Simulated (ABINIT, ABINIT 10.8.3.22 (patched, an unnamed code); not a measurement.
## KI (Fm-3m): one start, several treatments of the self-energy

Aim: compare treatments of exchange, screening and correlation for the gap of KI (Fm-3m).

Main program and level: ABINIT 10.8.3.22 (patched build); PBE and many-body steps on it, plane waves.

This is a report of a sequence of runs, with most program output left out.

**1. Starting point**

The structure is cubic, space group Fm-3m (No. 225). Conventional cell: a = 7.066 Å, b = 7.066 Å, c = 7.066 Å, α = 90.00°, β = 90.00°, γ = 90.00°. Nearest to K lie 6 I at 3.53 Å. Nearest to I lie 6 K at 3.53 Å. Farther neighbours and most contacts between anions are not listed.

Structure file:

```cif
data_structure
_symmetry_space_group_name_H-M 'Fm-3m'
_symmetry_Int_Tables_number 225
_cell_length_a 7.0655
_cell_length_b 7.0655
_cell_length_c 7.0655
_cell_angle_alpha 90.000
_cell_angle_beta 90.000
_cell_angle_gamma 90.000
_cell_volume 352.73
loop_
_atom_site_label
_atom_site_type_symbol
_atom_site_symmetry_multiplicity
_atom_site_Wyckoff_symbol
_atom_site_fract_x
_atom_site_fract_y
_atom_site_fract_z
_atom_site_occupancy
K1 K 4 a 0.00000 0.00000 0.00000 1
I1 I 4 b 0.50000 0.00000 0.00000 1
```

The cell and positions come from the Crystallography Open Database and are kept as given unless a step says otherwise. Spin-orbit coupling is left out unless a step names it.

**2. Empty states on the mesh, 2×2×2 mesh, 165 bands**

This step: ABINIT 10.8.3.22 (patched build); DFT, PBE, plane waves, norm-conserving pseudopotentials.

The sums over transitions need many empty states on a uniform mesh; this step solves for them.

The input, run.abi:

```
acell 3*1.0 Angstrom
rprim 
  0.000000000000 3.532775000000 3.532775000000
  3.532775000000 0.000000000000 3.532775000000
  3.532775000000 3.532775000000 -0.000000000000
ntypat 2
znucl 19 53
natom 2
typat 1 2
xred 
  0.000000000000 0.000000000000 0.000000000000
  0.500000000000 0.500000000000 0.500000000000
pp_dirpath "pseudos"
pseudos "K.upf, I.upf"
ecut 33
ngkpt 2 2 2
nshiftk 1
shiftk 0 0 0
kptopt 1
chksymbreak 0
iscf -2
irdden 1
istwfk *1
nband 165
nbdbuf 14
tolwfr 1e-09
nstep 60
prtvol 0
indata_prefix "in"
outdata_prefix "out"
tmpdata_prefix "tmp"
```

Command:

```console
$ abinit run.abi > log
```

Run time: 81 s. Hardware: 1 MPI rank of Arm Neoverse V1, shared host; peak memory 0.13 GiB.

Numbers from this step:

| Property | Result |
| --- | --- |
| gap | 3.962 eV |
| k of the valence top | 0, 0, 0 |
| k of the conduction bottom | 0, 0, 0 |
| least direct gap | 3.962 eV |
| k points computed | 3 |
| lowest point of the top converged band, above the valence top | 74.9856 eV |

On this mesh the gap is 3.962 eV.

The density comes from a self-consistent run that is not shown.

**3. Screening, 2×2×2 mesh, 66 bands, screening to 114.3 eV**

The RPA dielectric matrix is built and inverted for each q.

This step: RPA screening on PBE, plane waves, norm-conserving pseudopotentials.

Changes to run.abi since step 2:

```diff
@@ -20,10 +20,11 @@
 chksymbreak 0
-iscf -2
-irdden 1
 istwfk *1
-nband 165
-nbdbuf 14
-tolwfr 1e-09
-nstep 60
-prtvol 0
+occopt 1
+irdwfk 1
+optdriver 3
+nband 66
+ecuteps 4.2
+inclvkb 2
+awtr 1
+symchi 1
 indata_prefix "in"
```

Command:

```console
$ abinit run.abi > log
```

The job ended after 8.1 s (1 MPI rank; peak memory 0.25 GiB).

Numbers from this step:

```
ε∞ with local fields, on this mesh, along the program's q direction : 3.200
the same without local fields                                       : 3.906
plasma frequency                                                    : 15.82 eV
plane waves in the screening matrix                                 : 259
```

Local fields lower ε∞ by 18 %. On a Γ-centred mesh this coarse the value itself is usually too large, while a short band sum pulls it down.

**4. G0W0, Godby-Needs plasmon pole**

The self-energy is evaluated for the states that the input lists, and the levels follow from it, in one-shot runs by the linearised quasiparticle equation.

This step: G0W0 on PBE, plane waves, norm-conserving pseudopotentials.

Changes to run.abi since step 3:

```diff
@@ -23,8 +23,15 @@
 irdwfk 1
-optdriver 3
+optdriver 4
 nband 66
+gwcalctyp 0
+ecutsigx 33
+symsigma 1
+nkptgw 1
+kptgw 
+  0.0000000000 0.0000000000 0.0000000000
+bdgw 
+  6 12
 ecuteps 4.2
-inclvkb 2
-awtr 1
-symchi 1
+irdscr 1
+ppmodel 1
 indata_prefix "in"
```

Command:

```console
$ abinit run.abi > log
```

Elapsed: 7.7 s, on 1 MPI rank; peak memory 0.27 GiB.

This step gave:

| Property | Result |
| --- | --- |
| G0W0 gap on the points computed | 5.656 eV |
| starting gap on the mesh | 3.962 eV |
| k of the valence top | 0, 0, 0 |
| k of the conduction bottom | 0, 0, 0 |
| Z at the valence top | 0.816 |
| Z at the conduction bottom | 0.85 |
| least direct G0W0 gap on the computed points | 5.656 eV |

The gap on the mesh goes from 3.96 eV to 5.66 eV, a correction of +1.69 eV.

**5. G0W0, von der Linden-Horsch plasmon pole**

Changes to run.abi since step 4:

```diff
@@ -35,3 +35,3 @@
 irdscr 1
-ppmodel 1
+ppmodel 3
 indata_prefix "in"
```

Command:

```console
$ abinit run.abi > log
```

The job ended after 4.7 s (1 MPI rank; peak memory 0.26 GiB).

Numbers from this step:

* G0W0 gap on the points computed: 5.741 eV
* starting gap on the mesh: 3.962 eV
* k of the valence top: 0, 0, 0
* k of the conduction bottom: 0, 0, 0
* Z at the valence top: 0.86
* Z at the conduction bottom: 0.888
* least direct G0W0 gap on the computed points: 5.741 eV

Against G0W0 in ABINIT (2×2×2 mesh, 66 bands, screening to 114.3 eV, Godby-Needs plasmon pole), the gap moves by +0.085 eV.

**6. G0W0, Engel-Farid plasmon pole**

Changes to run.abi since step 5:

```diff
@@ -35,3 +35,3 @@
 irdscr 1
-ppmodel 3
+ppmodel 4
 indata_prefix "in"
```

Command:

```console
$ abinit run.abi > log
```

Elapsed: 4.7 s, on 1 MPI rank; peak memory 0.26 GiB.

Numbers from this step:

```yaml
g0w0_gap_on_the_points_computed: 5.677 eV
starting_gap_on_the_mesh: 3.962 eV
k_of_the_valence_top: 0, 0, 0
k_of_the_conduction_bottom: 0, 0, 0
least_direct_g0w0_gap_on_the_computed_points: 5.677 eV
```

Against G0W0 in ABINIT (2×2×2 mesh, 66 bands, screening to 114.3 eV, Godby-Needs plasmon pole), the gap moves by +0.021 eV.

**7. One-shot COHSEX**

This step: one-shot COHSEX on PBE, plane waves, norm-conserving pseudopotentials.

Changes to run.abi since step 6:

```diff
@@ -25,3 +25,3 @@
 nband 66
-gwcalctyp 0
+gwcalctyp 7
 ecutsigx 33
@@ -35,3 +35,2 @@
 irdscr 1
-ppmodel 4
 indata_prefix "in"
```

Command:

```console
$ abinit run.abi > log
```

It took 2.9 s on 1 MPI rank; peak memory 0.2 GiB.

Numbers from this step:

```
quasiparticle gap on the points computed              : 6.82 eV
starting gap on the mesh                              : 3.962 eV
k of the valence top                                  : 0, 0, 0
k of the conduction bottom                            : 0, 0, 0
least direct quasiparticle gap on the computed points : 6.82 eV
```

Against G0W0 in ABINIT (2×2×2 mesh, 66 bands, screening to 114.3 eV, Godby-Needs plasmon pole), the gap moves by +1.164 eV.

**8. One-shot Hartree-Fock**

This step: one-shot Hartree-Fock on PBE, plane waves, norm-conserving pseudopotentials.

Changes to run.abi since step 7:

```diff
@@ -24,4 +24,4 @@
 optdriver 4
-nband 66
-gwcalctyp 7
+nband 12
+gwcalctyp 5
 ecutsigx 33
@@ -33,4 +33,4 @@
   6 12
-ecuteps 4.2
-irdscr 1
+ixc_sigma 40
+fftgw 31
 indata_prefix "in"
```

Command:

```console
$ abinit run.abi > log
```

The job ended after 2.6 s (1 MPI rank; peak memory 0.18 GiB).

This step gave:

```
quasiparticle gap on the points computed              : 10.39 eV
starting gap on the mesh                              : 3.962 eV
k of the valence top                                  : 0, 0, 0
k of the conduction bottom                            : 0, 0, 0
least direct quasiparticle gap on the computed points : 10.39 eV
```

Against G0W0 in ABINIT (2×2×2 mesh, 66 bands, screening to 114.3 eV, Godby-Needs plasmon pole), the gap moves by +4.734 eV.

**9. Screening, 2×2×2 mesh, 66 bands, screening to 114.3 eV**

This step: RPA screening on PBE, plane waves, norm-conserving pseudopotentials.

Changes to run.abi since step 8:

```diff
@@ -23,14 +23,14 @@
 irdwfk 1
-optdriver 4
-nband 12
-gwcalctyp 5
-ecutsigx 33
-symsigma 1
-nkptgw 1
-kptgw 
-  0.0000000000 0.0000000000 0.0000000000
-bdgw 
-  6 12
-ixc_sigma 40
-fftgw 31
+optdriver 3
+nband 66
+ecuteps 4.2
+inclvkb 2
+awtr 1
+symchi 1
+gwcalctyp 2
+nfreqre 16
+freqremax 40 eV
+nfreqim 8
+spmeth 1
+nomegasf 120
 indata_prefix "in"
```

Command:

```console
$ abinit run.abi > log
```

Elapsed: 11 s, on 1 MPI rank; peak memory 0.39 GiB.

This step gave:

- ε∞ with local fields, on this mesh, along the program's q direction: 3.205
- the same without local fields: 3.913
- plasma frequency: 15.82 eV
- plane waves in the screening matrix: 259

**10. G0W0, contour deformation**

This step: G0W0 on PBE, plane waves, norm-conserving pseudopotentials.

Changes to run.abi since step 9:

```diff
@@ -23,14 +23,14 @@
 irdwfk 1
-optdriver 3
+optdriver 4
 nband 66
+gwcalctyp 2
+ecutsigx 33
+symsigma 1
+nkptgw 1
+kptgw 
+  0.0000000000 0.0000000000 0.0000000000
+bdgw 
+  6 12
 ecuteps 4.2
-inclvkb 2
-awtr 1
-symchi 1
-gwcalctyp 2
-nfreqre 16
-freqremax 40 eV
-nfreqim 8
-spmeth 1
-nomegasf 120
+irdscr 1
 indata_prefix "in"
```

Command:

```console
$ abinit run.abi > log
```

Elapsed: 5.6 s, on 1 MPI rank; peak memory 0.35 GiB.

Numbers from this step:

```yaml
g0w0_gap_on_the_points_computed: 5.639 eV
starting_gap_on_the_mesh: 3.962 eV
k_of_the_valence_top: 0, 0, 0
k_of_the_conduction_bottom: 0, 0, 0
least_direct_g0w0_gap_on_the_computed_points: 5.639 eV
```

Against G0W0 in ABINIT (2×2×2 mesh, 66 bands, screening to 114.3 eV, Godby-Needs plasmon pole), the gap moves by −0.017 eV.

**11. The runs together**

Times are wall times on 1 MPI rank of Arm Neoverse V1, shared host, good to a factor of about two. A run's time includes the screening step that it read.

```
                                     run   mesh  bands  screening cutoff (eV)  DFT gap (eV)  gap on the mesh (eV)  direct (eV)  ε∞ used   time
          G0W0, Godby-Needs plasmon pole  2×2×2     66                  114.3         3.962                 5.656        5.656     3.20   16 s
G0W0, von der Linden-Horsch plasmon pole  2×2×2     66                  114.3         3.962                 5.741        5.741     3.20   13 s
          G0W0, Engel-Farid plasmon pole  2×2×2     66                  114.3         3.962                 5.677        5.677     3.20   13 s
                         one-shot COHSEX  2×2×2     66                  114.3         3.962                 6.820        6.820     3.20   11 s
                   one-shot Hartree-Fock  2×2×2      -                      -         3.962                10.390       10.390        -  2.6 s
               G0W0, contour deformation  2×2×2     66                  114.3         3.962                 5.639        5.639     3.21   17 s
```

**12. Results**

- G0W0, Godby-Needs plasmon pole: 5.656 eV
- G0W0, von der Linden-Horsch plasmon pole: 5.741 eV
- G0W0, Engel-Farid plasmon pole: 5.677 eV
- one-shot COHSEX: 6.820 eV
- one-shot Hartree-Fock: 10.390 eV
- G0W0, contour deformation: 5.639 eV
- known limits: not at the basis limit; no spin-orbit coupling; coarse k mesh

In words: G0W0, von der Linden-Horsch plasmon pole: +0.085 eV against G0W0, Godby-Needs plasmon pole. G0W0, Engel-Farid plasmon pole: +0.021 eV against G0W0, Godby-Needs plasmon pole. One-shot COHSEX: +1.164 eV against G0W0, Godby-Needs plasmon pole. One-shot Hartree-Fock: +4.734 eV against G0W0, Godby-Needs plasmon pole. G0W0, contour deformation: −0.017 eV against G0W0, Godby-Needs plasmon pole. Bare exchange alone opens the gap to 10.39 eV; against G0W0, correlation takes back 4.73 eV. Static COHSEX lies above G0W0: it lacks the factor Z and overstates the Coulomb hole of the filled states. Bands and cutoff are finite, so the gap is not at the basis limit. The miss can reach some tenths of an eV and take either sign; the mesh is an error of its own. In the G0W0 runs levels were corrected at 1 k point alone, so a gap called «on the mesh» is the least over those, and an edge elsewhere would be missed. The 2×2×2 mesh is coarse for this cell, which bears on the long-range parts of exchange and screening. The many-body steps are scalar-relativistic: spin-orbit coupling is not in them.

[Paths, hosts, dates, memory and timing lines, banners, echoed tables and standing remarks are left out of the program output.]

[Logs are printed without paths, hosts, clocks, repeated set-up lines and the standing remarks that a program may print on its own settings, such as how far it seeks lower states.]

[Runs of the session that timed out or met a known fault of the program may be left out.]

[Hosts, paths, dates, database ids (printed as entryN), source tags and the programs' standing remarks are cut or masked in the printed files.]

[G0W0 gaps are taken among the corrected bands and points alone; a level outside them can change the order at an edge.]

[Where the unnamed code stands beside ABINIT at settings called matched, ABINIT's density can come from a denser mesh and the files from another edition; pairs whose starting gaps differed by over 0.03 eV were left out, so agreement reads better than it is.]
